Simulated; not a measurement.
# Cost against accuracy in the optics of PtSe2 (model structure)

How far do the settings move the optical read-outs of PtSe2 (model structure)? The cell was made here by substitution or stacking, whether or not such a phase is known.

Method: DFT, PBE, plane-wave PAW, default files, scalar-relativistic, independent-particle optical response without local fields.

## (1) The starting structure

The cell holds 3 atoms: 1 Pt and 2 Se. Its edges and angles: a = 3.695 Å, b = 3.695 Å, c = 28.592 Å, α = 90.0°, β = 90.0°, γ = 120.0°. All Te replaced by Se in a single layer of Te2Pt. Vacuum lies along c. The height across the vacuum is the one that the program set for its solve, not the one typed.

## (2) Relaxation

Spectra hang on bond lengths, so the cell is first brought to its minimum.

This step: DFT, PBE, plane-wave PAW, default files, scalar-relativistic, relaxation.

Input file input.yaml:

```yaml
crystal:
  lattice:
    - [3.69465049, 0.0, 0.0]
    - [-1.84732524, 3.19966118, 0.0]
    - [0.0, 0.0, 18.6005]
  atoms:
    - { symbol: Pt, position: [0.33333333, 0.66666667, 0.5] }
    - { symbol: Se, position: [0.0, 0.0, 0.56440672] }
    - { symbol: Se, position: [0.66666667, 0.33333333, 0.43559328] }
  periodic: [true, true, false]
kpoints:
  mp_grid: { grid: [8, 8, 1] }
scf:
  occupations: { method: fermi_dirac, width: 0.05 }
hamiltonian:
  xc: pbe
  pseudopotentials: { kind: paw }
output:
  forces: true
  stress: true
relax:
  f_tol: 0.02
  max_steps: 50
  cell: {}
```

Run with:

```sh
$ dft run input.yaml --threads 4 --pin off --max-ram 8192MiB --backend cpu --events-out ev --progress --plain --runs-dir out
```

Numbers of over 12 decimals in the logs are rounded to 6 here.

Output:

```text
[...]
F+E_penalty+E_count = -23462.36051818 eV   max|allowed force component| = 4.211e-3 eV/Å   (the final SCF, on the basis selected at the relaxed cell)
  cell:  # Å, volume = 347.9076 Å³
    - [3.748387, -2.9287377069968967e-9, 0]
    - [-1.874194, 3.246199, 0]
    - [0, 0, 28.59198878144]
  atoms:
    - { symbol: Pt, position: [0.333333, 0.666667, 0.325275] }
    - { symbol: Se, position: [1.268474513195794e-18, -4.642938958827583e-19, 0.371010] }
    - { symbol: Se, position: [0.666667, 0.333333, 0.279539] }
[key lines of the parts left out:]
SCF converged after 8 iterations
Free energy (F): -23462.360518 eV
Fermi energy:    -5.012548 eV
P = ½ c Tr σ = -0.0051 N/m
```

It took 6.1 s on 4 threads of Intel Xeon Platinum 8559C (Emerald Rapids), shared host; peak memory 0.75 GiB; 19 s of CPU time.

With the open boundary the program solves in a cell lengthened to 28.6 Å along the normal; volumes below are of that cell.

The steps of the relaxation:

```csv
step,energy less that of the first step (eV),largest force component (eV/Å),volume (Å³)
1,0.0000,1.8257,338.00
2,-0.2001,0.7758,343.36
3,-0.2598,0.0968,347.67
4,-0.2606,0.0044,347.91
5*,-0.2610,0.0042,347.91
```

Relaxation steps marked * repeat the geometry before them on a plane-wave basis chosen anew for their cell, so energy and pressure can jump there.

Forces are held to the 12 operations that the run works with; a distortion that breaks them can't arise in this run.

| cell as run | before | after | change |
| --- | --- | --- | --- |
| a (Å) | 3.695 | 3.748 | +1.5 % |
| b (Å) | 3.695 | 3.748 | +1.5 % |

The atoms that moved most (Å, along periodic axes as changes of fractional coordinates times the final cell, across vacuum about the mean position):

```
atom     dx     dy      dz  length
 Se2  0.000  0.000   0.110   0.110
 Se3  0.000  0.000  -0.110   0.110
```

The relaxed structure:

```xyz
3
Lattice="3.7484 0.0000 0.0000 -1.8742 3.2462 0.0000 0.0000 0.0000 28.5920" Properties=species:S:1:pos:R:3
Pt    0.0000    2.1641    9.3003
Se    0.0000    0.0000   10.6079
Se    1.8742    1.0821    7.9926
```

The relaxation ends with a largest force component of 0.0042 eV/Å.

## (3) Spectrum

The spectrum is a sum over vertical transitions between filled and empty bands at the fixed density, so many empty bands are needed.

This step: DFT, PBE, plane-wave PAW, default files, scalar-relativistic, independent-particle optical response without local fields.

Input file input.yaml:

```yaml
crystal:
  lattice:
    - [3.7483871991, -2.9e-09, 0.0]
    - [-1.874193597, 3.2461985391, 0.0]
    - [0.0, 0.0, 17.62]
  atoms:
    - { symbol: Pt, position: [0.3333333333, 0.6666666667, 0.5] }
    - { symbol: Se, position: [0.0, 0.0, 0.5742150651] }
    - { symbol: Se, position: [0.6666666667, 0.3333333333, 0.4257849349] }
kpoints:
  mp_grid: { grid: [8, 8, 1] }
scf:
  occupations: { method: fixed }
hamiltonian:
  xc: pbe
  pseudopotentials: { kind: paw }
output:
  optics:
    e_range: [0, 15]
    de: 0.05
    sigma: 0.1
    nscf_kmesh: { grid: [15, 15, 1] }
    bands: { spectra_wanted_up_to: 15 }
```

Output:

```text
[...]
Crystal: 3 atoms, lattice volume = 214.400 Å³
Basis set: ecut = 420 eV, 4175 PW (Γ)
Bands: 30, of which v1, the nominal top of the filled ones, is band 25 counted from 1 (24 counted from 0)
[...]
k-points: 10 of 64
[...]
SCF 1 converged in 10 iterations: F = -23462.360502 eV  dr2 = 4.80e-13
[...]
SCF converged after 10 iterations
Free energy (F): -23462.360502 eV
[...]
Fermi energy:    -0.659778 eV
[...]
(head of the table of spectra)
# eps_inf(xx yy zz) = 7.094643 7.094643 3.688452
# eps_inf_bands = all
# eps_inf_summed_bands(xx yy zz) = 7.051725 7.051725 3.643986
# eps_inf_completed(xx yy zz) = 7.094643 7.094643 3.688452
# k_sum = mesh_cells
# eps2_relative_error = 0.0014
# eps_inf_relative_error = 0.0038
# f_sum_n_eff(xx yy zz) = 21.585638 21.585638 21.412203 of n_electrons = 50.000000
# f_sum_n_eff_momentum_only(xx yy zz) = 18.238442 18.238442 18.041836
# n_bands = 69
# n_bands_set_by = photon_energy
# valid_up_to_ev = 20.591208
# evaluated_top_ev = 122.000000
# all_electron_strengths = true
# band_completion = completed
# lanczos_steps = 8
# wanted_up_to_ev = 15.000000
# change_inside_cells = 0.0003 (estimated)
```

Wall time 15 s (4 threads); peak memory 1.3 GiB.

This step gave:

- static polarisability along x: 8.546 Å
- onset (0.5 % absorbance, or the direct gap if higher): 1.551 eV
- strongest absorbance peak: 6.347 eV
- peak absorbance: 20.90 %
- least direct gap on the mesh: 1.551 eV
- bands summed: 69
- spectra valid up to: 20.59 eV
- program's estimate of the k-sum error in Im epsilon: 0.14 %
- electrons in the f-sum: 21.59

The absorbance of the free sheet, E ∥ x or y has structure finer than the step of the table below, so its rows give means over 0.25 eV, whole bins alone (the curve runs from 0 to 15 eV). Peaks (eV: height): 1.850: 19.9, 2.750: 16.2, 3.550: 11.9, 5.100: 7.80, 6.350: 20.9, 10.850: 11.7, 12.300: 15.6.

Absorbance of the free sheet, E ∥ x or y against photon energy; means over each step:

photon energy (eV), absorbance of the free sheet, E ∥ x or y (%) and a bar:
```
     1.00        0.0 
     1.25        0.1 
     1.50        6.1 ##########
     1.75       17.4 ############################
     2.00       16.3 ##########################
     2.25       11.5 ##################
     2.50       12.0 ###################
     2.75       15.4 ########################
     3.00       11.6 ##################
     3.25        9.0 ##############
     3.50       10.9 #################
     3.75       10.2 ################
     4.00        7.8 ############
     4.25        6.1 ##########
     4.50        6.1 ##########
     4.75        6.1 ##########
     5.00        6.3 ##########
     5.25        5.7 #########
     5.50        5.9 #########
     5.75       11.2 ##################
     6.00       16.0 #########################
     6.25       18.9 ##############################
     6.50       17.2 ###########################
     6.75       12.0 ###################
     7.00       11.3 ##################
     7.25       10.0 ################
     7.50        5.9 #########
     7.75        5.1 ########
     8.00        5.0 ########
     8.25        4.8 ########
     8.50        4.6 #######
     8.75        4.1 #######
     9.00        4.5 #######
     9.25        5.8 #########
     9.50        7.5 ############
     9.75        6.8 ###########
    10.00        7.4 ############
    10.25        8.0 #############
    10.50        8.5 ##############
    10.75       10.6 #################
    11.00       10.6 #################
    11.25        9.5 ###############
    11.50       10.6 #################
    11.75        9.7 ###############
    12.00        9.4 ###############
    12.25       13.8 ######################
    12.50       10.0 ################
    12.75        8.5 #############
    13.00        8.7 ##############
    13.25        7.9 ############
    13.50        7.6 ############
    13.75        7.1 ###########
    14.00        7.3 ############
    14.25        6.8 ###########
    14.50        6.6 ##########
    14.75        7.0 ###########
```

## (4) Sum at the mesh points, 14×14×1

Without k·p interpolation the sum runs over the mesh points alone, as most programs do it; it is cheaper and noisier.

input.yaml: that of step 3 with these lines changed.

```diff
@@ -21,3 +21,4 @@
     sigma: 0.1
-    nscf_kmesh: { grid: [15, 15, 1] }
+    nscf_kmesh: { grid: [14, 14, 1] }
+    kdotp_interpolation: "off"
     bands: { spectra_wanted_up_to: 15 }
```

Output:

```text
[...]
Crystal: 3 atoms, lattice volume = 214.400 Å³
Basis set: ecut = 420 eV, 4175 PW (Γ)
Bands: 30, of which v1, the nominal top of the filled ones, is band 25 counted from 1 (24 counted from 0)
[...]
k-points: 10 of 64
[...]
SCF 1 converged in 10 iterations: F = -23462.360502 eV  dr2 = 4.80e-13
[...]
SCF converged after 10 iterations
Free energy (F): -23462.360502 eV
[...]
Fermi energy:    -0.659778 eV
[...]
(head of the table of spectra)
# eps_inf(xx yy zz) = 7.103939 7.103939 3.688408
# eps_inf_bands = all
# eps_inf_summed_bands(xx yy zz) = 7.061029 7.061029 3.644033
# eps_inf_completed(xx yy zz) = 7.103939 7.103939 3.688408
# k_sum = mesh_points (output.optics.kdotp_interpolation: off)
# eps_inf_relative_error = 0.0069
# f_sum_n_eff(xx yy zz) = 21.578409 21.578409 21.411172 of n_electrons = 50.000000
# f_sum_n_eff_momentum_only(xx yy zz) = 18.240674 18.240674 18.049407
# n_bands = 69
# n_bands_set_by = photon_energy
# valid_up_to_ev = 20.591208
# evaluated_top_ev = 121.950000
# all_electron_strengths = true
# band_completion = completed
# lanczos_steps = 8
# wanted_up_to_ev = 15.000000
```

The job ended after 7.5 s (4 threads; peak memory 0.8 GiB; 26 s of CPU time).

Numbers from this step:

| Quantity | Value |
| --- | --- |
| static polarisability along x | 8.559 Å |
| least direct gap on the mesh | 1.516 eV |
| electrons in the f-sum | 21.58 |

The sum runs over mesh points 0.14 Å⁻¹ apart with no interpolation, so peaks are partly noise of the mesh and static values carry its error.

The absorbance of the free sheet has structure finer than the step of the table below, so its rows give means over 0.5 eV, whole bins alone (the curve runs from 0 to 15 eV). Peaks (eV: height): base run 1.85: 19.9, 2.75: 16.2, 3.55: 11.9, 5.10: 7.80, 6.35: 20.9, 10.85: 11.7, 12.30: 15.6; sum at the mesh points, 14×14×1 1.80: 21.2, 2.10: 20.4, 2.75: 18.5, 3.30: 12.8, 6.30: 20.6, 10.80: 12.6, 12.30: 15.7.

The runs together. The absorbance of the free sheet by photon energy; means over each step:

| photon energy (eV) | base run (%) | sum at the mesh points, 14×14×1 (%) |
| --- | --- | --- |
| 1.0 | 8.9e-5 | 1.9e-4 |
| 1.5 | 6.95 | 7.04 |
| 2.0 | 16.1 | 16.8 |
| 2.5 | 12.5 | 11.4 |
| 3.0 | 12.0 | 11.5 |
| 3.5 | 10.3 | 10.8 |
| 4.0 | 8.02 | 7.99 |
| 4.5 | 6.00 | 6.17 |
| 5.0 | 6.35 | 6.30 |
| 5.5 | 6.48 | 6.44 |
| 6.0 | 15.6 | 15.6 |
| 6.5 | 16.8 | 16.7 |
| 7.0 | 11.5 | 11.0 |
| 7.5 | 6.30 | 6.92 |
| 8.0 | 4.95 | 4.76 |
| 8.5 | 4.57 | 4.49 |
| 9.0 | 4.63 | 4.75 |
| 9.5 | 7.07 | 7.03 |
| 10.0 | 7.35 | 7.38 |
| 10.5 | 8.73 | 8.71 |
| 11.0 | 10.5 | 10.3 |
| 11.5 | 10.2 | 10.3 |
| 12.0 | 10.3 | 10.4 |
| 12.5 | 10.7 | 10.7 |
| 13.0 | 8.54 | 8.52 |
| 13.5 | 7.49 | 7.41 |
| 14.0 | 7.14 | 7.31 |
| 14.5 | 6.73 | 6.74 |

The static polarisability hardly moves (8.546 to 8.559 Å) and the least direct gap goes from 1.55 to 1.52 eV, in 50 % of the base run's time.

## (5) Outcome

* static polarisability along x: 8.55 Å
* onset (0.5 % absorbance, or the direct gap if higher): 1.55 eV
* strongest absorbance peak: 6.35 eV
* peak absorbance: 20.9 %

In words: The static polarisability changes by under 1 % in “sum at the mesh points, 14×14×1”. Lines 0.1 eV wide carry a tail of absorption under the direct gap, past the threshold already at 1.37 eV. Excitons and phonon-assisted transitions are missing, and so are local fields; PBE gaps are as a rule too small, which pulls the onset down and the polarisability up. In the base run ε includes the program's bounded estimate of what the bands above those summed add. Spin-orbit coupling is left out although heavy atoms are present. In the base run the cell is 17.6 Å high, and the in-plane polarisability is (ε − 1) times that height over 4π; a run in another cell uses its own height.

[Logs are printed without paths, hosts, clocks, repeated set-up lines and the standing remarks that a program may print on its own settings, such as how far it seeks lower states.]

[Hosts, paths, dates, database ids (printed as entryN), source tags and the programs' standing remarks are cut or masked in the printed files.]
